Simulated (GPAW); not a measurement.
## CdS (Greenockite): what the settings do to the optical spectrum

How far do the settings move the optical read-outs of CdS (Greenockite)? The cell comes from an older database entry, whose edges can differ from later determinations, mostly by under a per cent.

Calculated with GPAW 26.7.0; DFT, PBE, plane-wave PAW (GPAW data sets), scalar-relativistic, RPA, optical limit.

This is a report of a sequence of runs, with most program output left out.

The database entry behind the starting cell differs from later determinations by our own check (about 0.35 % long), so it need not match the best structure at ambient conditions.

**1. The structure**

It takes space group P6_3mc (No. 186, hexagonal). Conventional cell: a = 4.150 Å, b = 4.150 Å, c = 6.737 Å, α = 90.00°, β = 90.00°, γ = 120.00°. Nearest to Cd lie 4 S at 2.53 to 2.54 Å. S has 4 Cd at 2.53 to 2.54 Å nearest. Farther neighbours and most contacts between anions are not listed.

Coordinates:

```cif
data_structure
_symmetry_space_group_name_H-M 'P6_3mc'
_symmetry_Int_Tables_number 186
_cell_length_a 4.1500
_cell_length_b 4.1500
_cell_length_c 6.7370
_cell_angle_alpha 90.000
_cell_angle_beta 90.000
_cell_angle_gamma 120.000
_cell_volume 100.48
loop_
_atom_site_label
_atom_site_type_symbol
_atom_site_symmetry_multiplicity
_atom_site_Wyckoff_symbol
_atom_site_fract_x
_atom_site_fract_y
_atom_site_fract_z
_atom_site_occupancy
Cd1 Cd 2 b 0.66667 0.33333 0.50000 1
S1 S 2 b 0.66667 0.33333 0.87500 1
```

**2. Ground state**

The self-consistent density comes first; it also tells whether there is a gap, which decides the occupations and the need for a Drude term.

This step: DFT, PBE, plane-wave PAW (GPAW data sets), scalar-relativistic, ground state (GPAW 26.7.0).

The input, gs.py:

```python
from ase import Atoms
from ase.dft.bandgap import bandgap
from gpaw import GPAW, PW, FermiDirac

atoms = Atoms(['Cd', 'Cd', 'S', 'S'],
              cell=[[4.149999999997, 0.000000000000, 0.000000000000],
                    [-2.074999999998, 3.594005425703, 0.000000000000],
                    [0.000000000000, 0.000000000000, 6.737000000000]],
              scaled_positions=[[0.666666666667, 0.333333333333, 0.500000000000],
                                [0.333333333333, 0.666666666667, 0.000000000000],
                                [0.666666666667, 0.333333333333, 0.875000000000],
                                [0.333333333333, 0.666666666667, 0.375000000000]],
              pbc=[True, True, True])
atoms.calc = GPAW(mode=PW(500), xc='PBE', kpts={'size': (6, 6, 4), 'gamma': True},
                  occupations=FermiDirac(0.05), maxiter=150, txt='gs.txt')
print('energy (eV)', atoms.get_potential_energy())
print('Fermi level (eV)', atoms.calc.get_fermi_level())
print('valence electrons', atoms.calc.get_number_of_electrons())
print('gap (eV)', bandgap(atoms.calc, output=None)[0])
print('direct gap (eV)', bandgap(atoms.calc, direct=True, output=None)[0])
atoms.calc.write('gs.gpw')
```

The run is started by

```console
$ OMP_NUM_THREADS=1 python gs.py
```

The job ended after 30 s (1 thread of Arm Neoverse V1, shared host; peak memory 0.19 GiB).

This step gave:

```
energy                 : -12.65 eV
Fermi energy           : 4.081 eV
gap on the k-mesh      : 1.178 eV
direct gap on the mesh : 1.178 eV
electrons              : 36
```

There is a gap, 1.18 eV on this mesh (points off the mesh can give less), so no carriers' term is needed.

**3. Bands for the response**

The response needs many more empty bands than the density does.

This step: DFT, PBE, plane-wave PAW (GPAW data sets), scalar-relativistic, bands at fixed density (GPAW 26.7.0).

The input, nscf.py:

```python
from ase.dft.bandgap import bandgap
from gpaw import GPAW, FermiDirac

calc = GPAW('gs.gpw').fixed_density(kpts={'size': (9, 9, 5), 'gamma': True}, nbands=72, convergence={'bands': 66},
                                    occupations=FermiDirac(0.001), txt='nscf.txt')
print('gap (eV)', bandgap(calc, output=None)[0])
print('direct gap (eV)', bandgap(calc, direct=True, output=None)[0])
print('top band over the Fermi level (eV)', min(calc.get_eigenvalues(kpt=k)[65] for k in range(len(calc.get_ibz_k_points()))) - calc.get_fermi_level())
calc.write('full.gpw', mode='all')
```

The run is started by

```console
$ OMP_NUM_THREADS=1 python nscf.py
```

Elapsed: 7.2 min, on 1 thread; peak memory 0.35 GiB.

**4. Dielectric function, RPA**

Local fields let the induced charge screen the field inside the cell, which as a rule lowers ε, most along directions where the density is uneven.

This step: DFT, PBE, plane-wave PAW (GPAW data sets), scalar-relativistic, RPA, optical limit (GPAW 26.7.0).

The input, df.py:

```python
from gpaw.response.df import DielectricFunction

df = DielectricFunction('full.gpw', frequencies={'type': 'nonlinear', 'domega0': 0.03, 'omega2': 8},
                        ecut=60,
                        eta=0.1,
                        nbands=66,
                        txt='df.txt')
for direction in ['x', 'z']:
    df.get_dielectric_function(xc='RPA', direction=direction, filename=f'df_{direction}.csv')
```

The run is started by

```console
$ OMP_NUM_THREADS=1 python df.py
```

Elapsed: 43 s, on 1 thread; peak memory 0.51 GiB.

Read-outs, printed or worked out from the files:

```
electronic dielectric constant ε∞, mean over x, y and z (by symmetry where fewer were run) : 5.798
```

The Im ε has structure finer than the step of the table below, so its rows give means over 0.5 eV, whole bins alone (the curve runs from 0 to 21.9 eV). Peaks (eV: height): E ∥ x 1.91: 2.92, 3.38: 4.05, 4.16: 6.78, 5.17: 6.41, 5.66: 5.95, 6.49: 5.56, 7.91: 5.67; E ∥ z 1.21: 2.06, 1.99: 3.84, 3.22: 3.54, 4.07: 6.46, 4.65: 9.97, 6.87: 6.05, 8.03: 6.43.

Sum at mesh points, not converged in k; values under the direct gap are tails of Lorentzian lines. Im ε against photon energy; means over each step:

```
photon energy (eV)   E ∥ x   E ∥ z
               0.5  0.0699  0.0660
               1.0   0.841   0.735
               1.5   0.616   0.745
               2.0    1.64    2.01
               2.5    1.80    1.45
               3.0    1.95    2.29
               3.5    3.00    2.43
               4.0    4.82    4.10
               4.5    4.98    7.05
               5.0    5.90    6.88
               5.5    4.76    4.37
               6.0    4.36    4.14
               6.5    5.45    4.47
               7.0    4.66    5.44
               7.5    4.37    3.95
               8.0    5.18    5.73
               8.5    3.71    3.75
               9.0    2.84    2.78
               9.5    2.27    2.09
              10.0    2.11    2.05
              10.5    1.54    1.77
              11.0    1.59    1.54
              11.5    1.47    1.40
              12.0    1.18   0.967
              12.5    1.07    1.01
              13.0   0.946   0.988
              13.5   0.802   0.830
              14.0   0.893    1.04
              14.5   0.878    1.07
              15.0   0.734   0.763
              15.5   0.586   0.650
              16.0   0.584   0.585
              16.5   0.587   0.513
              17.0   0.522   0.472
              17.5   0.513   0.459
              18.0   0.503   0.433
              18.5   0.462   0.414
              19.0   0.481   0.467
              19.5   0.477   0.503
              20.0   0.422   0.425
              20.5   0.411   0.417
              21.0   0.409   0.420
              21.5   0.388   0.334
```

**5. ALDA kernel**

The adiabatic LDA kernel adds short-range exchange and correlation to the response; in crystals it binds no excitons.

This step: DFT, PBE, plane-wave PAW (GPAW data sets), scalar-relativistic, linear-response TDDFT with the ALDA kernel, optical limit (GPAW 26.7.0).

df.py: that of step 4 with these lines changed.

```diff
@@ -8,2 +8,2 @@
 for direction in ['x', 'z']:
-    df.get_dielectric_function(xc='RPA', direction=direction, filename=f'df_{direction}.csv')
+    df.get_dielectric_function(xc='ALDA', direction=direction, filename=f'df_{direction}.csv')
```

The run is started by

```console
$ OMP_NUM_THREADS=1 python df.py
```

Wall time 68 s (1 thread); peak memory 1.2 GiB.

This step gave:

| Quantity | Value |
| --- | --- |
| electronic dielectric constant ε∞, mean over x, y and z (by symmetry where fewer were run) | 6.066 |

The Im ε, E ∥ x has structure finer than the step of the table below, so its rows give means over 0.5 eV, whole bins alone (the curve runs from 0 to 21.9 eV). Peaks (eV: height): base run 1.91: 2.92, 3.38: 4.05, 4.16: 6.78, 5.17: 6.41, 5.66: 5.95, 6.49: 5.56, 7.91: 5.67; ALDA kernel 1.91: 3.12, 3.38: 4.49, 4.11: 7.53, 5.17: 6.57, 5.61: 6.16, 6.49: 5.79, 7.91: 5.93.

The runs together, line E ∥ x. Im ε, E ∥ x against photon energy; means over each step:

```
photon energy (eV)  base run  ALDA kernel
               0.5    0.0699       0.0737
               1.0     0.841        0.873
               1.5     0.616        0.649
               2.0      1.64         1.75
               2.5      1.80         1.96
               3.0      1.95         2.19
               3.5      3.00         3.33
               4.0      4.82         5.51
               4.5      4.98         5.40
               5.0      5.90         6.19
               5.5      4.76         4.93
               6.0      4.36         4.48
               6.5      5.45         5.66
               7.0      4.66         4.78
               7.5      4.37         4.58
               8.0      5.18         5.33
               8.5      3.71         3.65
               9.0      2.84         2.83
               9.5      2.27         2.29
              10.0      2.11         2.14
              10.5      1.54         1.57
              11.0      1.59         1.68
              11.5      1.47         1.50
              12.0      1.18         1.14
              12.5      1.07         1.06
              13.0     0.946        0.950
              13.5     0.802        0.815
              14.0     0.893        0.930
              14.5     0.878        0.889
              15.0     0.734        0.729
              15.5     0.586        0.585
              16.0     0.584        0.594
              16.5     0.587        0.583
              17.0     0.522        0.519
              17.5     0.513        0.514
              18.0     0.503        0.498
              18.5     0.462        0.453
              19.0     0.481        0.483
              19.5     0.477        0.483
              20.0     0.422        0.431
              20.5     0.411        0.429
              21.0     0.409        0.411
              21.5     0.388        0.381
```

ε∞ goes from 5.80 to 6.07, at about the same cost with the bands' step included (this step alone took 68 s, against 43 s).

**6. What came out**

| Property | Result |
| --- | --- |
| electronic dielectric constant ε∞, mean over x, y and z (by symmetry where fewer were run) (RPA) | 5.80 |

What this shows: ε∞ moves in “ALDA kernel” (+5 %). On the mesh the gap is 1.18 eV and the least direct gap 1.18 eV. In the base spectrum excitons and phonon-assisted transitions are missing; PBE gaps are as a rule too small, which pulls the onset down and ε∞ up. In this version of GPAW the matrix elements of the optical limit are incomplete, which can lower ε − 1 by up to a tenth where first-row anions or d states rule, and shift it by more in d metals. In the base run the sum runs over mesh points 0.19 Å⁻¹ apart with no interpolation, so peaks are partly noise of the mesh; over so small a direct gap single mesh points weigh heavily, so ε∞, n and their changes from run to run can be far off.

[Machine, clock and banner lines and Python warnings are left out of the logs.]

[Logs are printed without paths, hosts, clocks, repeated set-up lines and the standing remarks that a program may print on its own settings, such as how far it seeks lower states.]

[Hosts, paths, dates, database ids (printed as entryN), source tags and the programs' standing remarks are cut or masked in the printed files.]
